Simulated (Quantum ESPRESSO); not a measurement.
# K (Im-3m): a volume series of phonon spectra

Aim: how the vibrations of K shift with volume, and the expansion that follows.

Measurements to reproduce:
- heat capacity C_P per formula unit 29.4 J/mol/K near room temperature (given in “High-Throughput Prediction of Finite-Temperature Properties using the Quasi-Harmonic Approximation”, 2016, arXiv:1603.06924)

Calculated with Quantum ESPRESSO 7.5; DFT PBE+D3(BJ), scalar-relativistic, plane waves, GBRV ultrasoft pseudopotentials.

The database entry behind the starting cell lists a temperature near 5 K, so it need not match the best structure at ambient conditions.

## 1. The structure

The structure is cubic, space group Im-3m (No. 229). Conventional cell: a = 5.225 Å, b = 5.225 Å, c = 5.225 Å, α = 90.00°, β = 90.00°, γ = 90.00°. Nearest to K lie 8 K at 4.52 Å.

## 2. A first coarse run

A cheap single point shows whether the cell is a metal or an insulator and how far it is from rest; that sets the k-mesh and the occupations of what follows.

The input, probe.in:

```
&CONTROL
  calculation = 'scf'
  prefix      = 'x'
  outdir      = './tmp'
  pseudo_dir  = './pseudo'
  tprnfor     = .true.
  tstress     = .true.
  verbosity   = 'high'
/
&SYSTEM
  ibrav           = 0
  nat             = 1
  ntyp            = 1
  ecutwfc         = 40.0
  ecutrho         = 240.0
  occupations     = 'smearing'
  smearing        = 'gaussian'
  degauss         = 0.01
  vdw_corr        = 'grimme-d3'
  dftd3_version   = 4
  dftd3_threebody = .false.
/
&ELECTRONS
  conv_thr         = 1.0d-07
  mixing_beta      = 0.7
  electron_maxstep = 100
/
ATOMIC_SPECIES
 K      39.0983  K.upf
CELL_PARAMETERS angstrom
    -2.612500000    2.612500000    2.612500000
     2.612500000   -2.612500000    2.612500000
     2.612500000    2.612500000   -2.612500000
ATOMIC_POSITIONS crystal
 K      0.000000000   0.000000000   0.000000000
K_POINTS automatic
 6 6 6 0 0 0
```

Launch:

```console
> OMP_NUM_THREADS=1 mpirun -n 4 pw.x -nk 4 -in probe.in > probe.out
```

The log of the run:

```text
Program PWSCF v.7.5

     This program is part of the open-source Quantum ESPRESSO suite
     for quantum simulation of materials; please cite
         "P. Giannozzi et al., J. Phys.:Condens. Matter 21 395502 (2009);
         "P. Giannozzi et al., J. Phys.:Condens. Matter 29 465901 (2017);
         "P. Giannozzi et al., J. Chem. Phys. 152 154105 (2020);
     in publications or presentations arising from this work. More details at

     Message from routine setup:
     using ibrav=0 with symmetry is DISCOURAGED, use correct ibrav instead

     G-vector sticks info
     --------------------
     sticks:   dense  smooth     PW     G-vecs:    dense   smooth      PW
     Sum        1315     875    307                30117    16415    3367

     Using Slab Decomposition

     bravais-lattice index     =            0
     lattice parameter (alat)  =       8.5510  a.u.
     unit-cell volume          =     481.3107 (a.u.)^3
     number of atoms/cell      =            1
     number of atomic types    =            1
     number of electrons       =         9.00
     number of Kohn-Sham states=            9
     kinetic-energy cutoff     =      40.0000  Ry
     charge density cutoff     =     240.0000  Ry
     scf convergence threshold =      1.0E-07
     mixing beta               =       0.7000
     number of iterations used =            8  plain     mixing
     Exchange-correlation=  SLA  PW   PBX  PBC
                           (   1   4   3   4   0   0   0)

     celldm(1)=   8.550978  celldm(2)=   0.000000  celldm(3)=   0.000000
     celldm(4)=   0.000000  celldm(5)=   0.000000  celldm(6)=   0.000000

     crystal axes: (cart. coord. in units of alat)
               a(1) = (  -0.577350   0.577350   0.577350 )
               a(2) = (   0.577350  -0.577350   0.577350 )
               a(3) = (   0.577350   0.577350  -0.577350 )

     reciprocal axes: (cart. coord. in units 2 pi/alat)
               b(1) = ( -0.000000  0.866025  0.866025 )
               b(2) = (  0.866025 -0.000000  0.866025 )
               b(3) = (  0.866025  0.866025  0.000000 )

     PseudoPot. # 1 for K  read from file:
     ./pseudo/K.upf
     Pseudo is Ultrasoft + core correction, Zval =  9.0
     Using radial grid of  841 points,  6 beta functions with:
                l(1) =   0
                l(2) =   0
                l(3) =   1
                l(4) =   1
                l(5) =   2
                l(6) =   2
     Q(r) pseudized with  6 coefficients,  rinner =    1.500   1.500   1.500
                                                       1.500   1.500

     atomic species   valence    mass     pseudopotential
     K                 9.00    39.09830     K ( 1.00)

     48 Sym. Ops., with inversion, found

                                    s                        frac. trans.

      isym =  1     identity

 cryst.   s( 1) = (     1          0          0      )
                  (     0          1          0      )
                  (     0          0          1      )

 cart.    s( 1) = (  1.0000000  0.0000000  0.0000000 )
                  (  0.0000000  1.0000000 -0.0000000 )
                  ( -0.0000000 -0.0000000  1.0000000 )

      isym =  2     180 deg rotation - cart. axis [0,0,1]

 cryst.   s( 2) = (     0          1          0      )
                  (     1          0          0      )
                  (    -1         -1         -1      )

 cart.    s( 2) = ( -1.0000000 -0.0000000  0.0000000 )
                  ( -0.0000000 -1.0000000 -0.0000000 )
                  (  0.0000000  0.0000000  1.0000000 )

      isym =  3     180 deg rotation - cart. axis [0,1,0]

 cryst.   s( 3) = (     0          0          1      )
                  (    -1         -1         -1      )
                  (     1          0          0      )

 cart.    s( 3) = ( -1.0000000  0.0000000 -0.0000000 )
                  ( -0.0000000  1.0000000  0.0000000 )
                  (  0.0000000 -0.0000000 -1.0000000 )

      isym =  4     180 deg rotation - cart. axis [1,0,0]

 cryst.   s( 4) = (    -1         -1         -1      )
                  (     0          0          1      )
                  (     0          1          0      )

 cart.    s( 4) = (  1.0000000 -0.0000000 -0.0000000 )
                  (  0.0000000 -1.0000000  0.0000000 )
                  ( -0.0000000  0.0000000 -1.0000000 )

      isym =  5     180 deg rotation - cart. axis [1,1,0]

 cryst.   s( 5) = (    -1          0          0      )
[...]
cart.    s( 5) = (  0.0000000  1.0000000 -0.0000000 )
[...]
isym =  6     180 deg rotation - cart. axis [1,-1,0]

 cryst.   s( 6) = (     0         -1          0      )
[...]
cart.    s( 6) = ( -0.0000000 -1.0000000 -0.0000000 )
[...]
isym =  7      90 deg rotation - cart. axis [0,0,-1]

 cryst.   s( 7) = (     1          1          1      )
[...]
cart.    s( 7) = ( -0.0000000  1.0000000  0.0000000 )
[...]
isym =  8      90 deg rotation - cart. axis [0,0,1]

 cryst.   s( 8) = (     0          0         -1      )
[...]
cart.    s( 8) = (  0.0000000 -1.0000000  0.0000000 )
[...]
isym =  9     180 deg rotation - cart. axis [1,0,1]

 cryst.   s( 9) = (    -1          0          0      )
[...]
cart.    s( 9) = (  0.0000000 -0.0000000  1.0000000 )
[...]
isym = 10     180 deg rotation - cart. axis [-1,0,1]

 cryst.   s(10) = (     0          0         -1      )
[...]
cart.    s(10) = (  0.0000000 -0.0000000 -1.0000000 )
[...]
isym = 11      90 deg rotation - cart. axis [0,1,0]

 cryst.   s(11) = (     1          1          1      )
[...]
cart.    s(11) = ( -0.0000000  0.0000000  1.0000000 )
[...]
isym = 12      90 deg rotation - cart. axis [0,-1,0]

 cryst.   s(12) = (     0         -1          0      )
[...]
cart.    s(12) = (  0.0000000  0.0000000 -1.0000000 )
[...]
isym = 13     180 deg rotation - cart. axis [0,1,1]

 cryst.   s(13) = (     1          1          1      )
[...]
cart.    s(13) = ( -1.0000000  0.0000000  0.0000000 )
[...]
isym = 14     180 deg rotation - cart. axis [0,1,-1]

 cryst.   s(14) = (    -1          0          0      )
[...]
cart.    s(14) = ( -1.0000000  0.0000000 -0.0000000 )
[...]
isym = 15      90 deg rotation - cart. axis [-1,0,0]

[...]
7.1645

     occupation numbers
     1.0000   1.0000   1.0000   1.0000   1.0000   0.0000   0.0000   0.0000
     0.0000

          k = 0.1443 0.1443 0.0000 (  2058 PWs)   bands (ev):

   -30.2006 -13.6607 -13.6480 -13.6416   0.0685   5.6105   5.8617   6.5257
     6.9188

     occupation numbers
     1.0000   1.0000   1.0000   1.0000   1.0000   0.0000   0.0000   0.0000
     0.0000

          k = 0.2887 0.2887 0.0000 (  2052 PWs)   bands (ev):

   -30.1982 -13.6982 -13.6604 -13.6415   1.0534   4.0941   5.3152   7.0137
     7.2367

     occupation numbers
     1.0000   1.0000   1.0000   1.0000   1.0000   0.0000   0.0000   0.0000
     0.0000

          k =-0.4330-0.4330 0.0000 (  2058 PWs)   bands (ev):

   -30.1970 -13.7166 -13.6667 -13.6418   2.3640   2.6212   5.0999   6.8478
     7.9497

     occupation numbers
     1.0000   1.0000   1.0000   1.0000   0.0000   0.0000   0.0000   0.0000
     0.0000

          k = 0.2887 0.1443 0.1443 (  2058 PWs)   bands (ev):

   -30.1988 -13.6862 -13.6557 -13.6460   0.7377   4.7701   5.1659   6.7994
     6.9135

     occupation numbers
     1.0000   1.0000   1.0000   1.0000   1.0000   0.0000   0.0000   0.0000
     0.0000

          k = 0.4330 0.2887 0.1443 (  2063 PWs)   bands (ev):

   -30.1970 -13.7074 -13.6706 -13.6476   1.9517   3.4420   4.6654   6.6492
     7.3083

     occupation numbers
     1.0000   1.0000   1.0000   1.0000   0.4377   0.0000   0.0000   0.0000
     0.0000

          k = 0.5774 0.2887 0.2887 (  2055 PWs)   bands (ev):

   -30.1964 -13.6931 -13.6931 -13.6514   3.1310   3.1310   3.5494   6.5587
     7.3256

     occupation numbers
     1.0000   1.0000   1.0000   1.0000   0.0000   0.0000   0.0000   0.0000
     0.0000

          k = 0.2887 0.2887 0.2887 (  2058 PWs)   bands (ev):

   -30.1975 -13.7007 -13.6584 -13.6584   1.6708   4.2007   4.2007   6.3665
     7.5426

     occupation numbers
     1.0000   1.0000   1.0000   1.0000   0.9971   0.0000   0.0000   0.0000
     0.0000

          k = 0.4330 0.4330 0.2887 (  2060 PWs)   bands (ev):

[...]
occupation numbers
[...]
k = 0.0000 0.0000 0.2887 (  2070 PWs)   bands (ev):

[...]
occupation numbers
[...]
k =-0.0000-0.1443 0.4330 (  2056 PWs)   bands (ev):

[...]
occupation numbers
[...]
k =-0.8660-0.2887-0.2887 (  2056 PWs)   bands (ev):

[...]
occupation numbers
[...]
k =-0.7217-0.1443-0.2887 (  2053 PWs)   bands (ev):

   -30.1956 -13.7021 -13.6851 -13.6612   2.4871   3.6279   4.3737   6.2111
     6.6959

     occupation numbers
     1.0000   1.0000   1.0000   1.0000   0.0000   0.0000   0.0000   0.0000
     0.0000

          k =-0.0000-0.0000 0.5774 (  2058 PWs)   bands (ev):

   -30.1952 -13.6917 -13.6813 -13.6813   2.2130   4.1291   5.3968   5.3968
     6.0271

     occupation numbers
     1.0000   1.0000   1.0000   1.0000   0.0020   0.0000   0.0000   0.0000
     0.0000

          k =-0.8660-0.1443-0.1443 (  2040 PWs)   bands (ev):

   -30.1942 -13.7004 -13.6880 -13.6825   3.2096   3.4339   4.9879   5.3829
     6.1689

     occupation numbers
     1.0000   1.0000   1.0000   1.0000   0.0000   0.0000   0.0000   0.0000
     0.0000

          k =-0.8660-0.8660-0.8660 (  1974 PWs)   bands (ev):

   -30.1933 -13.6941 -13.6941 -13.6941   3.5799   3.5800   5.4738   5.4738
     5.4738

     occupation numbers
     1.0000   1.0000   1.0000   1.0000   0.0000   0.0000   0.0000   0.0000
     0.0000

     the Fermi energy is     1.9366 ev

!    total energy              =     -56.99585454 Ry
     estimated scf accuracy    <       0.00000008 Ry
     smearing contrib. (-TS)   =      -0.00124559 Ry
     internal energy E=F+TS    =     -56.99460896 Ry

     The total energy is F=E-TS. E is the sum of the following terms:
     one-electron contribution =     -37.15902126 Ry
     hartree contribution      =      18.99708195 Ry
     xc contribution           =      -8.96956436 Ry
     ewald contribution        =     -29.85449799 Ry
     DFT-D3 Dispersion         =      -0.00860730 Ry

     convergence has been achieved in   8 iterations

     Forces acting on atoms (cartesian axes, Ry/au):

     atom    1 type  1   force =     0.00000000    0.00000000    0.00000000
     The non-local contrib.  to forces
     atom    1 type  1   force =     0.00000000   -0.00000000    0.00000000
     The ionic contribution  to forces
     atom    1 type  1   force =    -0.00000000   -0.00000000   -0.00000000
     The local contribution  to forces
     atom    1 type  1   force =     0.00000000    0.00000000    0.00000000
     The core correction contribution to forces
     atom    1 type  1   force =     0.00000000    0.00000000    0.00000000
     The Hubbard contrib.    to forces
     atom    1 type  1   force =     0.00000000    0.00000000    0.00000000
     The SCF correction term to forces
     atom    1 type  1   force =     0.00000000    0.00000000   -0.00000000

     DFT-D3 dispersion contribution to forces:
     atom    1 type  1   force =    -0.00000000   -0.00000000   -0.00000000

     Total force =     0.000000     Total SCF correction =     0.000000

     DFT-D3 dispersion Force =     0.000000

     Computing stress (Cartesian axis) and pressure

          total   stress  (Ry/bohr**3)                   (kbar)     P=       -6.34
  -0.00004310   0.00000000   0.00000000           -6.34        0.00        0.00
   0.00000000  -0.00004310  -0.00000000            0.00       -6.34       -0.00
   0.00000000  -0.00000000  -0.00004310            0.00       -0.00       -6.34

     kinetic stress (kbar)   3744.79      0.00      0.00
                                0.00   3744.79      0.00
                                0.00      0.00   3744.79

     local   stress (kbar)  -3871.26      0.00     -0.00
                                0.00  -3871.26      0.00
                               -0.00      0.00  -3871.26

     nonloc. stress (kbar)   2089.90      0.00      0.00
                                0.00   2089.90      0.00
                                0.00      0.00   2089.90

     hartree stress (kbar)   1935.39     -0.00      0.00
                               -0.00   1935.39     -0.00
                                0.00     -0.00   1935.39

     exc-cor stress (kbar)   -733.69      0.00      0.00
                                0.00   -733.69      0.00
                                0.00      0.00   -733.69

     corecor stress (kbar)   -127.28      0.00      0.00
                                0.00   -127.28      0.00
                                0.00      0.00   -127.28

     ewald   stress (kbar)  -3041.52     -0.00      0.00
                               -0.00  -3041.52      0.00
                                0.00      0.00  -3041.52

     hubbard stress (kbar)      0.00      0.00      0.00
                                0.00      0.00      0.00
                                0.00      0.00      0.00

     DFT-D   stress (kbar)     -2.67     -0.00     -0.00
[...]
XDM     stress (kbar)      0.00      0.00      0.00
[...]
dft-nl  stress (kbar)      0.00      0.00      0.00
                                0.00      0.00      0.00
                                0.00      0.00      0.00

     TS-vdW  stress (kbar)      0.00      0.00      0.00
                                0.00      0.00      0.00
                                0.00      0.00      0.00

     MDB     stress (kbar)      0.00      0.00      0.00
                                0.00      0.00      0.00
                                0.00      0.00      0.00

     3D-RISM stress (kbar)      0.00      0.00      0.00
                                0.00      0.00      0.00
                                0.00      0.00      0.00

     Writing all to output data dir ./tmp/x.save/ :
     XML data file, charge density, pseudopotentials, collected wavefunctions

   JOB DONE.
```

The job ended after 2.9 s (4 MPI ranks of Arm Neoverse V2, shared host; 11 s of CPU time).

This step gave:

```yaml
volume_per_atom: 71.32 Å³
pressure: -0.634 GPa
gap_on_the_k_mesh: 0 eV
```

The start is under -0.63 GPa at this level and looks like a metal on this mesh.

(Continued in part 2 of 6.)

[Logs are printed without paths, hosts, clocks, repeated set-up lines and the standing remarks that a program may print on its own settings, such as how far it seeks lower states.]

[Hosts, paths, dates, database ids (printed as entryN), source tags and the programs' standing remarks are cut or masked in the printed files.]

[A step with changed settings may run another functional than the one named; its input shows which.]

[Pressures of single members of a volume series are the stress at the run's cutoff; with an incomplete basis they can lie off −dE/dV of the same runs, and they are not shown converged.]
